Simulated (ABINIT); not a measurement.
## K2Se (Fm-3m): G0W0 with ABINIT, start to end

Wanted: ground state, empty states, screening and self-energy for K2Se (Fm-3m).

Program: ABINIT 10.8.3. Level of theory: LDA and many-body steps on it, plane waves. Results are calculated unless marked as measured.

## 1. The structure

Symmetry: Fm-3m, No. 225, cubic system. Conventional cell: a = 7.676 Å, b = 7.676 Å, c = 7.676 Å, α = 90.00°, β = 90.00°, γ = 90.00°. Nearest to K lie 4 Se at 3.32 Å. Nearest to Se lie 8 K at 3.32 Å. Farther neighbours and most contacts between anions are not listed.

The cell and positions come from the Crystallography Open Database and are kept as given unless a step says otherwise.

## 2. Ground state

This step: ABINIT 10.8.3; DFT, LDA, plane waves, norm-conserving pseudopotentials.

The ground-state density comes first.

run.abi

```
acell 3*1.0 Angstrom
rprim 
  0.000000000000 3.838000000000 3.838000000000
  3.838000000000 0.000000000000 3.838000000000
  3.838000000000 3.838000000000 0.000000000000
ntypat 2
znucl 19 34
natom 3
typat 1 1 2
xred 
  0.250000000000 0.250000000000 0.250000000000
  0.750000000000 0.750000000000 0.750000000000
  0.000000000000 0.000000000000 0.000000000000
pp_dirpath "pseudos"
pseudos "K.upf, Se.upf"
ecut 48
ngkpt 6 6 6
nshiftk 1
shiftk 0 0 0
kptopt 1
chksymbreak 0
nband 26
occopt 1
tolvrs 1e-10
nstep 60
prtwf 0
optforces 0
optstress 0
indata_prefix "in"
outdata_prefix "out"
tmpdata_prefix "tmp"
```

Command:

```sh
$ OMP_NUM_THREADS=1 mpirun -n 8 abinit run.abi > log
```

Numbers of over 12 decimals in the logs are rounded to 6 here.

Output:

```text
.Version 10.8.3 of ABINIT. v10.8.2 released Aug 2026.

 Symmetries : space group Fm -3 m (#225); Bravais cF (face-center cubic)
================================================================================
 Values of the parameters that define the memory need of the present run
     intxc =       0    ionmov =       0      iscf =       7    lmnmax =       6
     lnmax =       6     mgfft =      64  mpssoang =       3    mqgrid =    3001
     natom =       3  nloc_mem =       1    nspden =       1   nspinor =       1
    nsppol =       1      nsym =      48    n1xccc =    2501    ntypat =       2
    occopt =       1   xclevel =       1
-    mband =          26        mffmem =           1         mkmem =           2
       mpw =       12154          nfft =      262144          nkpt =          16
================================================================================
  Rough estimation (10% accuracy) of disk space for files :
================================================================================

--------------------------------------------------------------------------------
------------- Echo of variables that govern the present computation ------------
--------------------------------------------------------------------------------
 -outvars: echo values of preprocessed input variables --------
            acell      1.8897261259E+00  1.8897261259E+00  1.8897261259E+00 Bohr

      chksymbreak           0
             ecut      4.80000000E+01 Hartree
-          fftalg         312

              ixc       -1012
              kpt      0.00000000E+00  0.00000000E+00  0.00000000E+00
                       1.66666667E-01  0.00000000E+00  0.00000000E+00
                       3.33333333E-01  0.00000000E+00  0.00000000E+00
                       5.00000000E-01  0.00000000E+00  0.00000000E+00
                       1.66666667E-01  1.66666667E-01  0.00000000E+00
                       3.33333333E-01  1.66666667E-01  0.00000000E+00
                       5.00000000E-01  1.66666667E-01  0.00000000E+00
                      -3.33333333E-01  1.66666667E-01  0.00000000E+00
                      -1.66666667E-01  1.66666667E-01  0.00000000E+00
   [... 5 further rows ...]
                      -3.33333333E-01  3.33333333E-01  1.66666667E-01
                      -3.33333333E-01  5.00000000E-01  1.66666667E-01
         kptrlatt        6    0    0      0    6    0      0    0    6
          kptrlen      6.15417846E+01
P           mkmem           2
            natom           3
            nband          26
            ngfft          64      64      64
             nkpt          16
            nstep          60
             nsym          48
           ntypat           2
              occ      2.000000  2.000000  2.000000  2.000000  2.000000  2.000000
                       2.000000  2.000000  2.000000  2.000000  2.000000  2.000000
                       2.000000  2.000000  2.000000  2.000000  2.000000  2.000000
                       2.000000  2.000000  2.000000  0.000000  0.000000  0.000000
                       0.000000  0.000000
        optforces           0
        optstress           0
            prtwf           0
            rprim      0.0000000000E+00  3.8380000000E+00  3.8380000000E+00
[...]
spgroup         225

           tolvrs      1.00000000E-10

             xred      2.5000000000E-01  2.5000000000E-01  2.5000000000E-01
[...]
znucl       19.00000   34.00000

================================================================================

 chkinp: Checking input parameters for consistency.

================================================================================
== DATASET  1 ==================================================================
-   mpi_nproc: 8, omp_nthreads: 1 (-1 if OMP is not activated)

--- !DatasetInfo
iteration_state: {dtset: 1, }
dimensions: {natom: 3, nkpt: 16, mband: 26, nsppol: 1, nspinor: 1, nspden: 1, mpw: 12154, }
cutoff_energies: {ecut:  48.0, pawecutdg:  -1.0, }
electrons: {nelect:   4.20000000E+01, charge:   0.00000000E+00, occopt:   1.00000000E+00, tsmear:   1.00000000E-02, }

 Real(R)+Recip(G) space primitive vectors, cartesian coordinates (Bohr,Bohr^-1):
 R(1)=  0.0000000  7.2527689  7.2527689  G(1)= -0.0689392  0.0689392  0.0689392
 R(2)=  7.2527689  0.0000000  7.2527689  G(2)=  0.0689392 -0.0689392  0.0689392
 R(3)=  7.2527689  7.2527689  0.0000000  G(3)=  0.0689392  0.0689392 -0.0689392
 Unit cell volume ucvol=  7.6302982E+02 bohr^3
 Angles (23,13,12)=  6.00000000E+01  6.00000000E+01  6.00000000E+01 degrees

 getcut: wavevector=  0.0000  0.0000  0.0000  ngfft=  64  64  64
         ecut(hartree)=     48.000   => boxcut(ratio)=   2.00067

--- Pseudopotential description ------------------------------------------------
- K Generated using ONCVPSP code by D. R. Hamann
- 19.00000   9.00000  180309                  znucl, zion, pspdat
12 -1012 2 -1 2170                            pspcod,pspxc,lmax,lloc,mmax
     nproj     2     2     2
  pspatm : epsatm=    8.21740868
         --- l  ekb(1:nproj) -->
[...]
pspatm: atomic psp has been read  and splines computed

- Se Generated using ONCVPSP code by D. R. Hamann
- 34.00000  24.00000  180309                  znucl, zion, pspdat
12 -1012 2 -1 1198                            pspcod,pspxc,lmax,lloc,mmax
     nproj     2     2     2
  pspatm : epsatm=   25.89836092
         --- l  ekb(1:nproj) -->
[...]
pspatm: atomic psp has been read  and splines computed

   1.77799349E+03                                ecore*ucvol(ha*bohr**3)
--------------------------------------------------------------------------------

_setup2: Arith. and geom. avg. npw (full set) are   12118.699   12118.679

================================================================================

--- !BeginCycle
iteration_state: {dtset: 1, }
solver: {iscf: 7, nstep: 60, nline: 4, wfoptalg: 0, }
tolerances: {tolvrs: 1.00E-10, }

     iter   Etot(hartree)      deltaE(h)  residm     vres2
 ETOT  1  -397.95425252476    -3.980E+02 1.955E+00 4.825E+02
 ETOT  2  -401.12832886378    -3.174E+00 3.816E-02 3.616E+03
 ETOT  3  -401.34474532175    -2.164E-01 5.532E-03 1.212E+03
 ETOT  4  -401.44201855179    -9.727E-02 1.253E-02 2.653E+01
 ETOT  5  -401.44149086925     5.277E-04 1.473E-03 3.195E+01
 ETOT  6  -401.44350604923    -2.015E-03 8.971E-04 3.694E+00
 ETOT  7  -401.44375898341    -2.529E-04 4.512E-04 3.443E-01
 ETOT  8  -401.44378023598    -2.125E-05 6.257E-04 5.989E-02
 ETOT  9  -401.44378466793    -4.432E-06 1.852E-04 7.841E-04
 ETOT 10  -401.44378473065    -6.271E-08 3.892E-04 2.395E-06
 ETOT 11  -401.44378473090    -2.489E-10 8.631E-05 1.000E-07
 ETOT 12  -401.44378473086     3.877E-11 1.858E-04 7.097E-09
 ETOT 13  -401.44378473084     2.029E-11 4.312E-05 8.069E-10
 ETOT 14  -401.44378473089    -5.252E-11 7.932E-05 1.589E-11

 At SCF step   14       vres2   =  1.59E-11 < tolvrs=  1.00E-10 =>converged.

--- !ResultsGS
iteration_state: {dtset: 1, }
comment   : Summary of ground state results
lattice_vectors:
- [  0.0000000,   7.2527689,   7.2527689, ]
- [  7.2527689,   0.0000000,   7.2527689, ]
- [  7.2527689,   7.2527689,   0.0000000, ]
lattice_lengths: [  10.25696,   10.25696,   10.25696, ]
lattice_angles: [ 60.000,  60.000,  60.000, ] # degrees, (23, 13, 12)
lattice_volume:   7.6302982E+02
convergence: {deltae: -5.252E-11, res2:  1.589E-11, residm:  7.932E-05, diffor:  0.000E+00, }
etotal    :  -4.01443785E+02
entropy   :   0.00000000E+00
fermie    :   4.89749087E-02
cartesian_stress_tensor: null
pressure_GPa: null
xred      :
- [  2.5000E-01,   2.5000E-01,   2.5000E-01,  K]
- [  7.5000E-01,   7.5000E-01,   7.5000E-01,  K]
- [  0.0000E+00,   0.0000E+00,   0.0000E+00, Se]
cartesian_forces: null
force_length_stats: {min: null, max: null, mean: null, }

 Integrated electronic density in atomic spheres:
 ------------------------------------------------
 Atom  Sphere_radius  Integrated_density
[...]
2        2.00000          6.90785972
    3        2.00000         21.23082478
================================================================================

 ----iterations are completed or convergence reached----

 Mean square residual over all n,k,spin=   46.940E-08; max=  79.319E-06
 reduced coordinates (array xred) for    3 atoms
       0.250000000000      0.250000000000      0.250000000000
       0.750000000000      0.750000000000      0.750000000000
       0.000000000000      0.000000000000      0.000000000000
 rms dE/dt=  0.0000E+00; max dE/dt=  0.0000E+00; dE/dt below (all hartree)
    1       0.000000000000      0.000000000000      0.000000000000
    2       0.000000000000      0.000000000000      0.000000000000
    3       0.000000000000      0.000000000000      0.000000000000

 cartesian coordinates (angstrom) at end:
    1      1.919000     1.919000     1.919000
    2      5.757000     5.757000     5.757000
    3      0.000000     0.000000     0.000000
 length scales=  1.889726125908  1.889726125908  1.889726125908 bohr
              =  1.000000000000  1.000000000000  1.000000000000 angstroms
 prteigrs : about to open file out_EIG
 Fermi (or HOMO) energy (hartree) =   0.04897   Average Vxc (hartree)=  -0.28737
 Eigenvalues (hartree) for nkpt=  16  k points:
 kpt#   1, nband= 26, wtk=  0.00463, kpt=  0.0000  0.0000  0.0000 (reduced coord)
  -7.45944   -5.25567   -5.25567   -5.25567   -1.60633   -1.60633   -1.60633   -1.60626
  -1.60626   -1.01655   -1.01440   -0.42026   -0.42026   -0.42026   -0.41332   -0.41332
  -0.41332   -0.32229    0.04377    0.04377    0.04377    0.11863    0.23849    0.23849
   0.31191    0.31191
 prteigrs : prtvol=0 or 1, do not print more k-points.

--- !EnergyTerms
iteration_state     : {dtset: 1, }
comment             : Components of total free energy in Hartree
kinetic             :  1.66491938988123E+02
hartree             :  1.86176887906018E+02
xc                  : -4.47960356889034E+01
Ewald energy        : -1.46600480852695E+02
psp_core            :  2.33017563606370E+00
local_psp           : -4.85425127639007E+02
non_local_psp       : -7.96211430804871E+01
total_energy        : -4.01443784730889E+02
total_energy_eV     : -1.09238418823607E+04
band_energy         : -7.19859541356253E+01

== END DATASET(S) ==============================================================
================================================================================

 -outvars: echo values of variables after computation  --------
           etotal     -4.0144378473E+02
            nband          26
             nkpt          16
          spgroup         225
 [... the other variables as echoed above ...]

 Calculation completed.
```

Run time: 34 s. Hardware: 8 MPI ranks of Arm Neoverse V1, shared host; peak memory 1 GiB; 4.6 min of CPU time.

This step gave:

| Item | Value |
| --- | --- |
| total energy | -10923.8419 eV |
| gap | 1.896 eV |
| k of the valence top | 0.5, 0.5, 0 |
| k of the conduction bottom | 0, 0, 0 |
| least direct gap | 2.037 eV |

The gap is indirect, with the least direct gap 0.14 eV higher.

(Part 1 of 3 ends here.)

[Paths, hosts, dates, memory and timing lines, banners, echoed tables and standing remarks are left out of the program output.]

[Logs are printed without paths, hosts, clocks, repeated set-up lines and the standing remarks that a program may print on its own settings, such as how far it seeks lower states.]

[Runs of the session that timed out or met a known fault of the program may be left out.]

[Hosts, paths, dates, database ids (printed as entryN), source tags and the programs' standing remarks are cut or masked in the printed files.]

[G0W0 gaps are taken among the corrected bands and points alone; a level outside them can change the order at an edge.]

[Where the unnamed code stands beside ABINIT at settings called matched, ABINIT's density can come from a denser mesh and the files from another edition; pairs whose starting gaps differed by over 0.03 eV were left out, so agreement reads better than it is.]
